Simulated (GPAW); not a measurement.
# Dielectric function and optical constants of Ge

Aim: the dielectric function of Ge, and the optical constants that follow from it.

Program: GPAW 26.7.0. Level of theory: DFT, PBE, plane-wave PAW (GPAW data sets), scalar-relativistic, RPA, optical limit. Results are calculated unless marked as measured.

**1. The structure**

It takes space group Fd-3m (No. 227, cubic). The conventional cell has a = 5.658 Å, b = 5.658 Å, c = 5.658 Å, α = 90.00°, β = 90.00°, γ = 90.00°. Nearest to Ge lie 4 Ge at 2.45 Å.

Structure file:

```cif
data_structure
_symmetry_space_group_name_H-M 'P 1'
_symmetry_Int_Tables_number 1
_cell_length_a 4.0007
_cell_length_b 4.0007
_cell_length_c 4.0007
_cell_angle_alpha 60.000
_cell_angle_beta 60.000
_cell_angle_gamma 60.000
_cell_volume 45.28
loop_
_atom_site_label
_atom_site_type_symbol
_atom_site_fract_x
_atom_site_fract_y
_atom_site_fract_z
_atom_site_occupancy
Ge1 Ge 0.75000 0.75000 0.75000 1
Ge2 Ge 0.50000 0.50000 0.50000 1
```

**2. Bands for the response**

The response needs many more empty bands than the density does.

This step: DFT, PBE, plane-wave PAW (GPAW data sets), scalar-relativistic, bands at fixed density (GPAW 26.7.0).

File nscf.py:

```python
from ase.dft.bandgap import bandgap
from gpaw import GPAW, FermiDirac

calc = GPAW('gs.gpw').fixed_density(kpts={'size': (13, 13, 13), 'gamma': True}, nbands=37, convergence={'bands': 31},
                                    occupations=FermiDirac(0.05), txt='nscf.txt')
print('gap (eV)', bandgap(calc, output=None)[0])
print('direct gap (eV)', bandgap(calc, direct=True, output=None)[0])
print('top band over the Fermi level (eV)', min(calc.get_eigenvalues(kpt=k)[30] for k in range(len(calc.get_ibz_k_points()))) - calc.get_fermi_level())
calc.write('full.gpw', mode='all')
```

Command:

```sh
> OMP_NUM_THREADS=1 python nscf.py
```

Numbers of over 12 decimals in the logs are rounded to 6 here.

Output:

```text
Diagonalizing LCAO Hamiltonian
Converting LCAO to pw mode
convergence criteria:
- Maximum integral of absolute [eigenst]ate change: 4e-08 eV^2 / valence electron
maximum number of iterations: 150

SCF iterations
|iter     |      energy | eigst |  dens |
|iter:   1||             | +3.76 |       |
|iter:   2||             | +2.19 |       |
|iter:   3||             | +0.40 |       |
|iter:   4||             | -0.79 |       |
|iter:   5||             | -2.13 |       |
|iter:   6||             | -3.29 |       |
|iter:   7||             | -4.44 |       |
|iter:   8||             | -5.47 |       |
|iter:   9||             | -6.31 |       |
|iter:  10||             | -7.00 |       |
|iter:  11||             | -7.52c|       |
SCF steps: 11
  __  _  _
 | _ |_)|_||  |
 |__||  | ||/\| - 26.7.0

Versions:
  Python: 3.12.14
  ASE:    3.29.0
  Numpy:  2.5.5
  Scipy:  1.18.1
  Libxc:  7.0.0

Input parameters:
  mode=PW(ecut=550.0),
  convergence={'bands': 31},
  gpts=array([24, 24, 24]),
  kpts=MonkhorstPack(size=(13, 13, 13), gamma=True),
  maxiter=150,
  nbands=37,
  occupations=Occupations(name='fermi-dirac', width=0.05, fixmagmom=False),
  parallel={},
  xc=XC(name='PBE')

--- standard output ---
gap (eV) 0.090591
direct gap (eV) 0.090591
top band over the Fermi level (eV) 30.705961
```

The job ended after 96 s (1 thread of Arm Neoverse V1, shared host; peak memory 0.22 GiB).

**3. Dielectric function, RPA**

Local fields let the induced charge screen the field inside the cell, which as a rule lowers ε, most along directions where the density is uneven.

This step: DFT, PBE, plane-wave PAW (GPAW data sets), scalar-relativistic, RPA, optical limit (GPAW 26.7.0).

File df.py:

```python
from gpaw.response.df import DielectricFunction

df = DielectricFunction('full.gpw', frequencies={'type': 'nonlinear', 'domega0': 0.03, 'omega2': 8},
                        ecut=70,
                        eta=0.12,
                        nbands=31,
                        rate=0.1,
                        txt='df.txt')
for direction in ['x']:
    df.get_dielectric_function(xc='RPA', direction=direction, filename=f'df_{direction}.csv')
```

Command:

```sh
> OMP_NUM_THREADS=1 python df.py
```

Output:

```text
Using integrator: PointIntegrator
NonLinearFrequencyDescriptor(from 0.000 to 47.973 eV, 460 points)
Nonperiodic BCs:  [False False False]
Using integrator: PointIntegrator
NonLinearFrequencyDescriptor(from 0.000 to 47.973 eV, 460 points)
Nonperiodic BCs:  [False False False]
Using integrator: PointIntegrator

Calculating chi0 body with:
    Ground state adapter containing:
    Number of spins: 1
    Number of kpoints: 2197
    Number of irreducible kpoints: 84
    Number of completely occupied states: 1
    Number of partially occupied states: 5

    Linear response parametrization:
    q_c: [0.0, 0.0, 0.0]
    Number of frequency points: 460
    Planewave cutoff: 70.0
    Number of bands: 31
    Number of planewaves: 59
    Broadening (eta): 0.12

Integrating chi0 body.

Symmetries of q_c:
    Direct symmetries (Uq -> q): 24
    Indirect symmetries (TUq -> q): 24
In total 48 allowed symmetries.

84 groups of equivalent kpoints. 96.176604% reduction.

Integral kind: spectral function

Calculating chi0 optical extensions with:
    Ground state adapter containing:
    Number of spins: 1
    Number of kpoints: 2197
    Number of irreducible kpoints: 84
    Number of completely occupied states: 1
    Number of partially occupied states: 5

    Linear response parametrization:
    Number of frequency points: 460
    Planewave cutoff: 70.0
    Number of bands: 31
    Number of planewaves: 59
    Broadening (eta): 0.12
Integrating chi0 head and wings.

Symmetries of q_c:
    Direct symmetries (Uq -> q): 24
    Indirect symmetries (TUq -> q): 24
In total 48 allowed symmetries.

84 groups of equivalent kpoints. 96.176604% reduction.

Integral kind: spectral function wings

Calculating drude chi0 with:
    Number of frequency points:460
    Plasma frequency decay rate: 0.1 eV

    Ground state adapter containing:
    Number of spins: 1
    Number of kpoints: 2197
    Number of irreducible kpoints: 84
    Number of completely occupied states: 1
    Number of partially occupied states: 5

Symmetries of q_c:
    Direct symmetries (Uq -> q): 24
    Indirect symmetries (TUq -> q): 24
In total 48 allowed symmetries.

84 groups of equivalent kpoints. 96.176604% reduction.

Integral kind: intraband
Plasma frequency:
[[0.24+0.j 0.  -0.j 0.  +0.j]
 [0.  -0.j 0.24+0.j 0.  -0.j]
 [0.  -0.j 0.  -0.j 0.24+0.j]]
```

Run time: 13 s. Hardware: 1 thread; peak memory 0.24 GiB.

Some rows of df_x.csv (energy; Re and Im without local fields; Re and Im with them):

```text
0.000000, 134.638986, 0.000000, 132.495172, 0.000000
0.460735, 11.934824, 6.409080, 10.085540, 6.351474
0.943989, 24.387942, 4.614637, 22.131478, 4.331542
1.451455, 30.622240, 17.820662, 28.014916, 16.152817
1.984998, 12.128532, 15.220913, 10.370863, 14.194421
2.546682, 14.157109, 15.786962, 12.037599, 13.815243
3.138794, 11.879451, 21.637540, 10.606792, 18.248453
3.763875, 0.792624, 30.983201, 3.918480, 26.075259
4.424758, -6.541285, 21.027692, -2.973368, 19.389955
5.124608, -8.054577, 10.396612, -6.543286, 9.958518
5.866977, -4.577230, 6.741206, -3.516904, 5.935661
6.655862, -5.311995, 2.796112, -5.034789, 2.970343
7.495775, -3.431390, 2.175159, -3.220646, 2.119486
8.391833, -2.777661, 2.085672, -2.386889, 2.032963
9.349861, -2.068361, 1.113567, -1.877125, 1.112157
10.376517, -1.584493, 0.924678, -1.345560, 0.967673
11.479449, -1.157496, 0.637314, -1.005693, 0.711376
12.667487, -0.786962, 0.467195, -0.620045, 0.558431
13.950874, -0.388980, 0.324073, -0.287264, 0.325594
```

The Im ε, E ∥ x has structure finer than the step of the table below, so its rows give means over 0.25 eV, whole bins alone (the curve runs from 0.305 to 14.0 eV). Peaks (eV: height): 1.591: 26.5, 3.807: 26.3, 4.470: 19.9.

Sum at mesh points, not converged in k. Table of Im ε, E ∥ x by photon energy; means over each step:

| photon energy (eV) | Im ε, E ∥ x |
| --- | --- |
| 0.50 | 5.84 |
| 0.75 | 3.02 |
| 1.00 | 6.19 |
| 1.25 | 8.57 |
| 1.50 | 20.0 |
| 1.75 | 17.1 |
| 2.00 | 13.9 |
| 2.25 | 11.9 |
| 2.50 | 13.1 |
| 2.75 | 13.7 |
| 3.00 | 16.4 |
| 3.25 | 19.1 |
| 3.50 | 18.5 |
| 3.75 | 24.3 |
| 4.00 | 18.0 |
| 4.25 | 17.1 |
| 4.50 | 18.2 |
| 4.75 | 11.6 |
| 5.00 | 9.86 |
| 5.25 | 8.41 |
| 5.50 | 6.34 |
| 5.75 | 5.71 |
| 6.00 | 6.98 |
| 6.25 | 6.70 |
| 6.50 | 3.55 |
| 6.75 | 2.77 |
| 7.00 | 2.65 |
| 7.25 | 2.60 |
| 7.50 | 2.20 |
| 7.75 | 2.06 |
| 8.00 | 2.40 |
| 8.25 | 2.05 |
| 8.50 | 1.84 |
| 8.75 | 1.60 |
| 9.00 | 1.66 |
| 9.25 | 1.30 |
| 9.50 | 1.12 |
| 9.75 | 1.42 |
| 10.00 | 1.25 |
| 10.25 | 1.02 |
| 10.50 | 0.932 |
| 10.75 | 0.901 |
| 11.00 | 0.919 |
| 11.25 | 0.826 |
| 11.50 | 0.720 |
| 11.75 | 0.703 |
| 12.00 | 0.592 |
| 12.25 | 0.573 |
| 12.50 | 0.576 |
| 12.75 | 0.537 |
| 13.00 | 0.484 |
| 13.25 | 0.461 |
| 13.50 | 0.465 |
| 13.75 | 0.368 |

Values under 1 per cm are given as 1; sum at mesh points, not converged in k. The absorption coefficient, E ∥ x by photon energy:

| photon energy (eV) | absorption coefficient, E ∥ x (1/cm) |
| --- | --- |
| 0.492 | 39169 |
| 1.010 | 64656 |
| 1.486 | 2.7e5 |
| 1.985 | 3.8e5 |
| 2.508 | 4.4e5 |
| 3.018 | 6.3e5 |
| 3.510 | 8.6e5 |
| 3.980 | 1.4e6 |
| 4.516 | 1.7e6 |
| 4.981 | 1.5e6 |
| 5.515 | 1.5e6 |
| 6.021 | 1.5e6 |
| 6.494 | 1.7e6 |
| 6.985 | 1.5e6 |
| 7.496 | 1.4e6 |
| 8.026 | 1.4e6 |
| 8.516 | 1.4e6 |
| 9.023 | 1.4e6 |
| 9.483 | 1.3e6 |
| 10.026 | 1.3e6 |
| 10.519 | 1.3e6 |
| 11.029 | 1.3e6 |
| 11.479 | 1.2e6 |
| 12.023 | 1.1e6 |
| 12.504 | 1.1e6 |
| 13.000 | 1.0e6 |
| 13.512 | 1.0e6 |

Sum at mesh points, not converged in k. The loss function −Im 1/ε at q → 0, E ∥ x by energy loss; read off at these points:

| energy loss (eV) | loss function −Im 1/ε at q → 0, E ∥ x |
| --- | --- |
| 0.5 | 0.0328 |
| 1.0 | 0.0102 |
| 1.5 | 0.0184 |
| 2.0 | 0.0464 |
| 2.5 | 0.0400 |
| 3.0 | 0.0381 |
| 3.5 | 0.0473 |
| 4.0 | 0.0555 |
| 4.5 | 0.0462 |
| 5.0 | 0.0744 |
| 5.5 | 0.0885 |
| 6.0 | 0.114 |
| 6.5 | 0.0726 |
| 7.0 | 0.125 |
| 7.5 | 0.144 |
| 8.0 | 0.222 |
| 8.5 | 0.196 |
| 9.0 | 0.244 |
| 9.5 | 0.319 |
| 10.0 | 0.315 |
| 10.5 | 0.371 |
| 11.0 | 0.455 |
| 11.5 | 0.480 |
| 12.0 | 0.585 |
| 12.5 | 0.804 |
| 13.0 | 0.926 |
| 13.5 | 1.15 |

The reflectivity at normal incidence, E ∥ x has structure finer than the step of the table below, so its rows give means over 0.5 eV, whole bins alone (the curve runs from 0.305 to 14.0 eV). Peaks (eV: height): 3.89: 59.2, 4.65: 64.7, 5.32: 63.4, 6.44: 71.5, 8.58: 58.0, 9.35: 60.6, 10.24: 56.6.

Sum at mesh points, not converged in k. Table of reflectivity at normal incidence, E ∥ x by photon energy; means over each step:

photon energy (eV), reflectivity at normal incidence, E ∥ x (%) and a bar from the least value:
```
      1.0       42.6 #
      1.5       49.1 ########
      2.0       42.0 #
      2.5       41.4 
      3.0       45.1 ####
      3.5       49.1 ########
      4.0       55.2 ###############
      4.5       59.5 ####################
      5.0       60.2 #####################
      5.5       60.1 ####################
      6.0       53.3 #############
      6.5       68.9 ##############################
      7.0       62.7 #######################
      7.5       59.7 ####################
      8.0       53.3 #############
      8.5       56.3 ################
      9.0       54.8 ###############
      9.5       53.6 #############
     10.0       52.4 ############
     10.5       53.6 #############
     11.0       50.0 #########
     11.5       51.5 ###########
     12.0       51.7 ###########
     12.5       47.5 #######
     13.0       47.4 #######
     13.5       45.3 ####
```

The Im ε, E ∥ x has structure finer than the step of the table below, so its rows give means over 0.5 eV, whole bins alone (the curve runs from 0.305 to 14.0 eV). Peaks (eV: height): without local fields 1.59: 28.2, 3.76: 31.0; with local fields 1.59: 26.5, 3.81: 26.3, 4.47: 19.9.

Sum at mesh points, not converged in k. Table of Im ε, E ∥ x by photon energy; means over each step:

| photon energy (eV) | without local fields | with local fields |
| --- | --- | --- |
| 1.0 | 6.40 | 6.01 |
| 1.5 | 18.2 | 17.0 |
| 2.0 | 14.7 | 13.7 |
| 2.5 | 14.6 | 12.9 |
| 3.0 | 19.4 | 16.3 |
| 3.5 | 24.2 | 19.9 |
| 4.0 | 22.0 | 19.5 |
| 4.5 | 17.4 | 16.7 |
| 5.0 | 10.2 | 9.84 |
| 5.5 | 6.82 | 6.48 |
| 6.0 | 7.06 | 6.82 |
| 6.5 | 3.46 | 3.95 |
| 7.0 | 2.67 | 2.64 |
| 7.5 | 2.34 | 2.26 |
| 8.0 | 2.35 | 2.25 |
| 8.5 | 1.84 | 1.81 |
| 9.0 | 1.58 | 1.59 |
| 9.5 | 1.28 | 1.21 |
| 10.0 | 1.18 | 1.25 |
| 10.5 | 0.906 | 0.935 |
| 11.0 | 0.846 | 0.894 |
| 11.5 | 0.686 | 0.742 |
| 12.0 | 0.576 | 0.612 |
| 12.5 | 0.514 | 0.570 |
| 13.0 | 0.427 | 0.487 |
| 13.5 | 0.385 | 0.447 |

From ε follow the optical constants at some laser and lamp lines:

| wavelength (nm) | n | k | R (%) | 1/α |
| --- | --- | --- | --- | --- |
| 1550 | 4.37 | 0.335 | 39.6 | 368 nm |
| 1064 | 4.65 | 0.979 | 43.4 | 87 nm |
| 800 | 5.26 | 2.405 | 53.2 | 26 nm |
| 450 | 3.80 | 1.745 | 41.7 | 21 nm |
| 365 | 3.60 | 2.549 | 47.9 | 11 nm |
| 308 | 2.58 | 3.178 | 55.0 | 7.7 nm |
| 193 | 0.74 | 2.685 | 71.3 | 5.7 nm |

A polished face would reflect 41 % of daylight and look grey (CIE x = 0.312, y = 0.322 under D65).

**4. What came out**

**Reading.** At this level (PBE, RPA) Ge is a semimetal or has a tiny gap, with few carriers whose number hangs on mesh and smearing,. The mesh is too coarse to trust the carriers' weight, the reflectivity or the colour to better than tens of per cent. A polished face would reflect 41 % of daylight and look grey (CIE x = 0.312, y = 0.322 under D65). The carriers' damping of 0.1 eV is typed, not computed; it shapes the response at the lowest energies. The gap is so small that the smearing puts carriers across it; at a true gap they would be absent, and excitons are missing too. GPAW's carrier term has the form −ωp²/(ω + i·rate)², which damps like twice the rate and fails at low energy, so the curves leave the lowest energies out. The sum runs over mesh points 0.15 Å⁻¹ apart with no interpolation, so peaks are partly noise of the mesh, and the Drude plasma energy, a sum over the Fermi surface, isn't converged. Besides steps told in other documents, this task had 10 steps that the program refused or didn't finish; those not told in a step above aren't shown.

[Machine, clock and banner lines and Python warnings are left out of the logs.]

[Logs are printed without paths, hosts, clocks, repeated set-up lines and the standing remarks that a program may print on its own settings, such as how far it seeks lower states.]

[Hosts, paths, dates, database ids (printed as entryN), source tags and the programs' standing remarks are cut or masked in the printed files.]
